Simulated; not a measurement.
# GaBO3 (R-3c):H_O (+1), local modes and isotope shifts

Aim: the vibrational modes that H_O brings to GaBO3 (R-3c) at charge +1. Model: a cell of 80 host atoms with 1 O taken out and 1 H put in, relaxed beforehand.

Main program and level: unnamed code; plane-wave PAW DFT, PBEsol; finite-displacement force constants among the atoms nearest to a defect, the others at rest.

## (1) The starting structure

The cell holds 80 atoms: 16 Ga, 16 B, 47 O and 1 H. Cell: a = 10.832 Å, b = 10.832 Å, c = 10.832 Å, α = 50.1°, β = 50.1°, γ = 50.1°. It derives from GaBO3 (space group R-3c). Nearest the centre at fractional (0.625, 0.474, 0.276): H46 at 0.20 Å, B63 at 1.46 Å, Ga41 at 2.19 Å, Ga72 at 2.19 Å, O77 at 2.41 Å, O25 at 2.41 Å, O28 at 2.66 Å, O68 at 2.66 Å. The cell carries charge +1.

The cell's shortest repeat is 9.2 Å.

## (2) Vibrational modes, charge +1

Forces under small displacements give the force constants. A mode that lives on the defect needs only the atoms around it, at up to six displacements each.

The 6 atoms nearest to the defect's light atom are displaced in turn, the others stay at rest.

phon.qp1/input.yaml reads:

```yaml
crystal:
  lattice:
    - [4.58490462, 2.64709591, 9.44984534]
    - [-4.58490462, 2.64709591, 9.44984534]
    - [0.0, -5.29419183, 9.44984534]
  atoms:
    - { symbol: Ga, position: [0.24900050851, 0.24937801045, 0.25260020729] }
    - { symbol: Ga, position: [0.00260112494, -0.00216418367, -0.00364194353] }
    - { symbol: B, position: [0.12372946582, 0.12690169204, 0.1237339044] }
    - { symbol: B, position: [0.37864188827, 0.37518971674, 0.37459542816] }
[... 5 atom lines left out ...]
    - { symbol: O, position: [0.02254485787, 0.2260519081, 0.37588646932] }
[... 4 atom lines left out ...]
    - { symbol: O, position: [0.47541527873, 0.28460429572, 0.61726311516] }
[... 3 atom lines left out ...]
    - { symbol: O, position: [0.2273360034, 0.3742082919, 0.5240637464] }
[... 1 atom line left out ...]
    - { symbol: Ga, position: [0.24912352938, 0.75171901104, 0.24863152269] }
    - { symbol: Ga, position: [0.00074119203, 0.50148711131, -0.00160694228] }
[... 1 atom line left out ...]
    - { symbol: B, position: [0.37329879953, 0.8759933833, 0.37502032235] }
    - { symbol: O, position: [0.47415496812, 0.77838877055, 0.12241253739] }
[... 1 atom line left out ...]
    - { symbol: O, position: [0.27918070477, 0.6262965024, 0.47273259903] }
    - { symbol: O, position: [0.38322131429, 0.5257963005, 0.22419860508] }
[... 4 atom lines left out ...]
    - { symbol: B, position: [0.12614792502, 0.62637072957, 0.62321896338] }
[... 4 atom lines left out ...]
    - { symbol: O, position: [0.36968940532, 0.52845745016, 0.73379657579] }
[... 2 atom lines left out ...]
    - { symbol: Ga, position: [0.76160483793, 0.23019716563, 0.24373091459] }
    - { symbol: Ga, position: [0.49941891435, 0.00502412856, -0.00331901715] }
[... 1 atom line left out ...]
    - { symbol: B, position: [0.87123712753, 0.37551289692, 0.37491176038] }
    - { symbol: O, position: [0.97069239679, 0.27738607436, 0.12381513058] }
    - { symbol: H, position: [0.62491788158, 0.49592304688, 0.25418833634] }
    - { symbol: O, position: [0.77446736583, 0.13283069894, 0.46550356456] }
    - { symbol: O, position: [0.88020824018, 0.01628819233, 0.22165253678] }
    - { symbol: O, position: [0.72585468921, 0.37487950287, 0.02638449455] }
    - { symbol: O, position: [0.52981940975, 0.22405069176, 0.3739318208] }
[... 2 atom lines left out ...]
    - { symbol: B, position: [0.62493971785, 0.13203864676, 0.6180669031] }
    - { symbol: B, position: [0.87659768536, 0.375069976, 0.87411147526] }
[... 4 atom lines left out ...]
    - { symbol: O, position: [0.72005964827, 0.37616939935, 0.52604455864] }
[... 1 atom line left out ...]
    - { symbol: Ga, position: [0.74958407924, 0.75073633379, 0.24928276173] }
    - { symbol: Ga, position: [0.50032251173, 0.50079826865, -0.00063403684] }
    - { symbol: B, position: [0.62492889403, 0.6342260097, 0.11588147225] }
[... 4 atom lines left out ...]
    - { symbol: O, position: [0.8666601592, 0.52590906967, 0.2243074884] }
    - { symbol: O, position: [0.72243077723, 0.87646905989, 0.02511712448] }
    - { symbol: O, position: [0.52404239082, 0.72373272739, 0.37519527474] }
    - { symbol: Ga, position: [0.75046439217, 0.75341307482, 0.74508925652] }
    - { symbol: Ga, position: [0.48827858097, 0.50638683255, 0.51988761249] }
[... 4 atom lines left out ...]
    - { symbol: O, position: [0.77570996007, 0.62769215898, 0.97172498995] }
[... 2 atom lines left out ...]
    - { symbol: O, position: [0.52746006004, 0.724966744, 0.87364530119] }
  host:
    repeats: [2, 2, 2]
    atoms:
      - { symbol: Ga, position: [0.5, 0.5, 0.5] }
      - { symbol: Ga, position: [0.0, 0.0, 0.0] }
      # ... 8 more atoms of the perfect host
total_charge: 1
basis:
  ecutwfc: 420
  xc_grid: 2
hamiltonian:
  xc: pbesol
kpoints:
  mp_grid: { grid: [1, 1, 1] }
scf:
  occupations: { method: fermi_dirac, width: 0.01 }
  max_iter: 60
output: {}
checkpoint:
  read: "../qp1.relax_smeared.run"
  write: "../phon.qp1.run"
  compress: false
  write_wavefunctions: false
  write_every: 100000
phonons:
  supercell: [1, 1, 1]
  displaced_sites: [24, 40, 45, 62, 71, 76]
```

Started as:

```
$ dft run input.yaml --threads 4 --pin off --max-ram 7536MiB --backend cpu --events-out ev --progress --plain --runs-dir out
```

Numbers of over 12 decimals in the logs are rounded to 6 here.

What it wrote:

```text
[... repeated set-up lines and file paths are left out, and long positions are rounded to six places ...]
Engine: dft, aarch64-unknown-linux-gnu
Pseudopotentials: kind: paw
Pseudopotential: Ga, paw, valence charge 13, recommended cutoff 420 eV (normal), Ga.paw
Pseudopotential: B, paw, valence charge 3, recommended cutoff 420 eV (normal), B.paw
Pseudopotential: O, paw, valence charge 6, recommended cutoff 420 eV (normal), O.paw
Pseudopotential: H, paw, valence charge 1, recommended cutoff 420 eV (normal), H.paw
Functional definition: PBEsol
  exchange = pbesol_x
  correlation = pbesol_c
Crystal: 80 atoms, lattice volume = 688.139 Å³
Basis set: ecut = 420 eV, 13447 PW (Γ), exchange–correlation on 150×150×150 points (8 copies of the dense FFT grid, shifted against one another)
Bands: 349, of which v1, the nominal top of the filled ones, is band 269 counted from 1 (268 counted from 0)
Symmetry: 1 space group operations
k-points: 1
Non-local potential: Ga, projectors of the file, l = 0: 2, l = 1: 2, l = 2: 3, l = 3: 1
Non-local potential: B, projectors of the file, l = 0: 2, l = 1: 2, l = 2: 1
Non-local potential: O, projectors of the file, l = 0: 2, l = 1: 2, l = 2: 1
Non-local potential: H, projectors of the file, l = 0: 2, l = 1: 1
PAW form: soft (Blöchl's): semilocal exchange-correlation on the pseudo side does not see the compensation charge
PAW frozen core: Ga, regenerated for the run's functional, and the local potential with it (the file was generated under x = pbe(κ = 0.804, μ = 0.219515), c = pbe(β = 0.066725))
PAW frozen core: B, regenerated for the run's functional, and the local potential with it (the file was generated under x = pbe(κ = 0.804, μ = 0.219515), c = pbe(β = 0.066725))
PAW frozen core: O, regenerated for the run's functional, and the local potential with it (the file was generated under x = pbe(κ = 0.804, μ = 0.219515), c = pbe(β = 0.066725))
PAW one-centre angular grid: Ga, 590 points (default); XC on 64 Gauss nodes
PAW one-centre angular grid: B, 110 points (default); XC on 64 Gauss nodes
PAW one-centre angular grid: O, 110 points (default); XC on 64 Gauss nodes
PAW one-centre angular grid: H, 110 points (default); XC on 64 Gauss nodes
Initial density: read from a saved state, or passed on in memory by an earlier SCF of this step, an earlier step, the calling program or the single point that the run made first
Stability of the state it starts from, as read at its close in the unpolarized treatment: not read negative (Ritz values of 1 − χ₀K, real part plus size of imaginary part, from 1.1 to 1.4, by its mixing steps under no symmetry)
Initial wavefunctions: those read from a saved state, or passed on in memory by an earlier step or the calling program
Functional: x = pbesol(κ = 0.804, μ = 0.123457), c = pbesol(β = 0.046)
iter 1 solved again at ethr=2.27e-12 eV; its pass at ethr=3.10e-3 eV (dr2=1.22e-8 eV) is discarded
SCF iter   1: F=—  HF=-88769.642102 eV  |F-HF|=—  |Δ(HF+E_count)|=         —  Δρ=1.45e-6  dr2=1.21e-8  ethr=2.27e-12  ⟨swp⟩=3.0  Hψ=1242  notcnv=0
preconditioner: auto → Resta (q_TF=auto, 2.619 Å⁻¹)  ε∞=4.3  [insulator: Δε(μ)=4.159 eV  Ē_g=18.104 eV  σ=0.010 eV  W_gap=1.00  n_scr=210 (ndim 8)  ℏωp=32.8 eV  f_vac=0.000  D(μ)=0.00/eV (n_scr^D=0)  ε∞_Penn≈4.3]
SCF iter   2: F=—  HF=-88769.642102 eV  |F-HF|=—  |Δ(HF+E_count)|=   1.75e-9  Δρ=6.33e-7  dr2=2.88e-9  ethr=2.24e-12  ⟨swp⟩=2.0  Hψ=605  notcnv=0
SCF iter   3: F=—  HF=-88769.642102 eV  |F-HF|=—  |Δ(HF+E_count)|=  1.46e-11  Δρ=3.48e-7  dr2=1.02e-9  ethr=1.00e-12  ⟨swp⟩=1.0  Hψ=349  notcnv=0
SCF iter   4: F=-88769.642102 eV  HF=-88769.642102 eV  |F-HF|=1.46e-11  |Δ(HF+E_count)|=  1.16e-10  Δρ=7.49e-8  dr2=3.25e-11  ethr=1.00e-12  ⟨swp⟩=3.0  Hψ=1213  notcnv=0
SCF 1 converged in 4 iterations: F = -88769.642102 eV  dr2 = 3.25e-11
[...]
SCF 2 converged in 9 iterations: F = -88769.641972 eV  dr2 = 1.16e-12
[...]
SCF 8 converged in 9 iterations: F = -88769.642049 eV  dr2 = 3.40e-12
[...]
SCF 9 converged in 5 iterations: F = -88769.642052 eV  dr2 = 2.78e-12
[...]
SCF 10 converged in 9 iterations: F = -88769.642049 eV  dr2 = 3.97e-12
[...]
SCF 11 converged in 5 iterations: F = -88769.642053 eV  dr2 = 2.84e-12
[...]
SCF 12 converged in 9 iterations: F = -88769.642057 eV  dr2 = 4.25e-12
[...]
SCF 13 converged in 5 iterations: F = -88769.642047 eV  dr2 = 2.70e-12
[...]
SCF 14 converged in 8 iterations: F = -88769.642083 eV  dr2 = 3.83e-12
[...]
SCF 33 converged in 4 iterations: F = -88769.642030 eV  dr2 = 2.34e-12
[...]
SCF 34 converged in 9 iterations: F = -88769.641995 eV  dr2 = 1.21e-12
[...]
SCF 35 converged in 4 iterations: F = -88769.642003 eV  dr2 = 4.25e-12
[...]
SCF 36 converged in 8 iterations: F = -88769.642071 eV  dr2 = 3.90e-12
[...]
SCF 37 converged in 4 iterations: F = -88769.642073 eV  dr2 = 2.62e-12
SCF converged after 4 iterations
Free energy (F): -88769.642102 eV
Harris-Foulkes:  -88769.642102 eV  (|F-HF|=1.46e-11)
Internal energy: -88769.642102 eV  (E = F + TS)
E sigma→0 (E₀):  -88769.642102 eV
Fermi energy:    9.605395 eV
--- Per-component energies (eV) ---
  E_band       = -620.343281
  E_kinetic    = 10926.618713
  E_local      = -44507.672320  (includes V_loc(G=0)·N_el)
  E_nonlocal   = 9441.214984
  E_hartree    = 19025.381492
  E_xc         = -4986.430253
  E_vxc        = -5883.052911  (∫ρ·V_xc dr)
  E_paw        = -39773.518350  (= ΣΔE_a)
  E_vpaw       = -8648.329688  (= ΣTr[D̂ρ^β])
  E_aug_tail   = 0.115083  (compensation charges beyond the density's cutoff)
  E_ewald      = -38911.053003
  E_core_change = 15.701552  (= ΣΔE_core)
  E_smearing   = -0.000000  (= −TS)
  E_closure    = 0.000000  (closes the sum)
  E_deformation_potential = 16.979374  (in the stress; not in F)
  Σ components = -88769.642102   (vs F -88769.642102, Δ=0.00e0)
--- Forces (eV/Å), atoms counted from 1 ---
  atom   1  Ga    -0.00027276     0.00015994     0.00060547
  atom   2  Ga     0.00019707     0.00085094    -0.00159963
  [... 12 atoms left out ...]
  atom  15  O      0.00103149    -0.00119080     0.00029702
  [... 9 atoms left out ...]
  atom  25  O      0.00124183    -0.00091431     0.00035947
  [... 2 atoms left out ...]
  atom  28  O     -0.00010022     0.00004155     0.00118364
  [... 12 atoms left out ...]
  atom  41  Ga     0.00097519     0.00047174    -0.00135522
  [... 4 atoms left out ...]
  atom  46  H      0.00085701    -0.00100166     0.00025564
  atom  47  O      0.00012370    -0.00158848    -0.00040137
  [... 15 atoms left out ...]
  atom  63  B     -0.00222183     0.00381701     0.00022191
  [... 4 atoms left out ...]
  atom  68  O     -0.00065494     0.00119498    -0.00117253
  [... 3 atoms left out ...]
  atom  72  Ga    -0.00057625    -0.00069243     0.00189354
  [... 4 atoms left out ...]
  atom  77  O      0.00018868    -0.00165818    -0.00028704
  [... 3 atoms left out ...]
  max |Σ_I F_I| component: 1.90e-6 eV/Å
--- Band table (eV) ---
  k-point 0: bands = ["-12.4275", "-11.8547", "-11.7383", "-11.5351", [... 341 left out ...] "20.2726", "20.5240", "20.5829", "20.7087"]
--- Phonons: 36 displaced members + reference (amplitude 0.0025 Å, Σ member SCF iterations 232) ---
  symmetry images taken by strict's conditions (phonons.symmetry_images: auto; settled by no image being taken that strict refuses)
  force constants formed among 6 of 80 sites (O 24, Ga 40, H 45, B 62, Ga 71, O 76); the other 74 at rest. The modes move the named sites alone.
  the frequencies, the zero-point energy and the sums are of the block with the acoustic sum rule laid on its rows. Row sums over every site: 4.3e-4 eV/Å² at the most
  transpose residual: 2.7e-4 eV/Å²
  largest component of a force at the reference: 3.8e-3 eV/Å on a named site, 2.4e-3 eV/Å on a site at rest
  frequencies among the named sites at Γ of the cell (cm⁻¹): 236.81 248.60 250.06 252.48 255.53 262.56 291.42 302.35 326.45 369.88 381.92 516.45 674.46 870.82 1067.20 1114.18 1375.21 2085.79
  unstable modes among the named sites: 0
  frequencies as built, with no sum rule (cm⁻¹): 236.80 248.60 250.06 252.47 255.52 262.56 291.42 302.35 326.46 369.88 381.93 516.46 674.46 870.83 1067.21 1114.18 1375.21 2085.79
  zero-point energy: 0.674608 eV/cell   skipped modes (ω ≤ 0): 0
  not written: the harmonic force-constant file, the file of eigenvectors (these modes' are written with the force constants), the density of states and the dispersion, which are of every site
```

Run time: 3.5 min. Hardware: 4 threads of Arm Neoverse V2, shared host; peak memory 1.3 GiB.

In the SCF lines HF is the Harris–Foulkes energy and dr2 the Hartree energy of the density residual, in eV; the loop may stop once dr2 is under the threshold and the program's other checks hold. Hψ counts applications of the Hamiltonian.

Frequencies (cm⁻¹): 237, 249, 250, 252, 256, 263, 291, 302, 326, 370, 382, 516, 674, 871, 1067, 1114, 1375, 2086.

The highest modes, neighbours within 0.3 cm⁻¹ together, with the atoms that hold the largest share of the mass-weighted motion:

| mode (cm⁻¹) | modes | mostly on | share |
| --- | --- | --- | --- |
| 2086 | 1 | H46 | 0.94 |
| 1375 | 1 | B63 | 0.73 |
| 1114 | 1 | B63 and 2 O | 0.98 |
| 1067 | 1 | H46 | 0.91 |
| 871 | 1 | H46 | 0.79 |
| 674 | 1 | 2 O atoms | 0.77 |
| 516 | 1 | 2 O atoms | 0.62 |
| 382 | 1 | 2 O atoms | 0.84 |
| 370 | 1 | 2 O atoms | 0.64 |
| 326 | 1 | 2 O atoms | 0.70 |
| 302 | 1 | 2 O atoms | 0.81 |
| 291 | 1 | 2 O atoms | 0.64 |

Displacements in the mode at 2086 cm⁻¹, the longest set to 1:

```csv
atom,x,y,z
H46,0.50,-0.87,0.00
B63,-0.04,0.07,0.00
```

The same force constants with one atom's mass changed (harmonic; one of equivalent atoms and modes; a selection: the three modes with most weight on each atom were tried, and rows pass where the shift fits the atom's share). 0.113 u is the muon, whose zero-point motion makes the harmonic value poor.

```csv
atom,mass (u),new mass (u),mode (cm⁻¹),with the new mass (cm⁻¹),old over new
B63,10.810,10.013,1375,1414,0.972
B63,10.810,10.013,1114,1133,0.984
B63,10.810,10.013,291,295,0.988
H46,1.008,0.113,2086,6059,0.344
H46,1.008,0.113,1067,3118,0.342
H46,1.008,2.014,2086,1532,1.362
H46,1.008,2.014,1067,785,1.359
H46,1.008,2.014,871,699,1.245
H46,1.008,3.016,2086,1320,1.580
H46,1.008,3.016,1067,669,1.595
O25,15.999,17.999,674,660,1.022
O25,15.999,17.999,382,373,1.024
O25,15.999,17.999,302,296,1.022
```

## (3) Results

```
atoms displaced      : 6
highest modes        : 2086, 1375, 1114, 1067 cm⁻¹
highest mode lies on : H46, share 0.94
```

The highest mode among the displaced atoms lies at 2086 cm⁻¹, with a share of 0.94 on H46. More than 3 % above the host's highest zone-centre mode (1395 cm⁻¹, from a linear-response run of the host's unit cell, which may be at another functional or a lower cutoff, so it is good to some per cent) lie 2086 cm⁻¹ (H46). A mode above the host's spectrum can't spread into the crystal, and holding atoms can only lower the highest mode, so that one is local unless the host has higher modes off the zone centre. In the relaxed cell the nearest neighbours of H46 are B63 at 1.27 Å, O25 at 2.25 Å and O77 at 2.25 Å. Deuterium moves the 2086 cm⁻¹ mode to 1532 cm⁻¹, a ratio of 1.362 against √2 = 1.414 for a hydrogen on a fixed wall. These values are harmonic: anharmonicity lowers a free stretch of hydrogen by some per cent, and for hydrogen in a short hydrogen bond or a bridge it is much larger. Limits: harmonic modes at zero temperature, the far atoms held, one cell of 80 atoms sampled at the zone centre, and PBEsol's own bond lengths, which move frequencies by a few per cent.

[Logs are printed without paths, hosts, clocks, repeated set-up lines and the standing remarks that a program may print on its own settings, such as how far it seeks lower states.]

[Hosts, paths, dates, database ids (printed as entryN), source tags and the programs' standing remarks are cut or masked in the printed files.]

[For some hosts the program warned that the k-mesh of the response run may be too coarse for force constants and the static dielectric constant; such warnings are not shown here.]
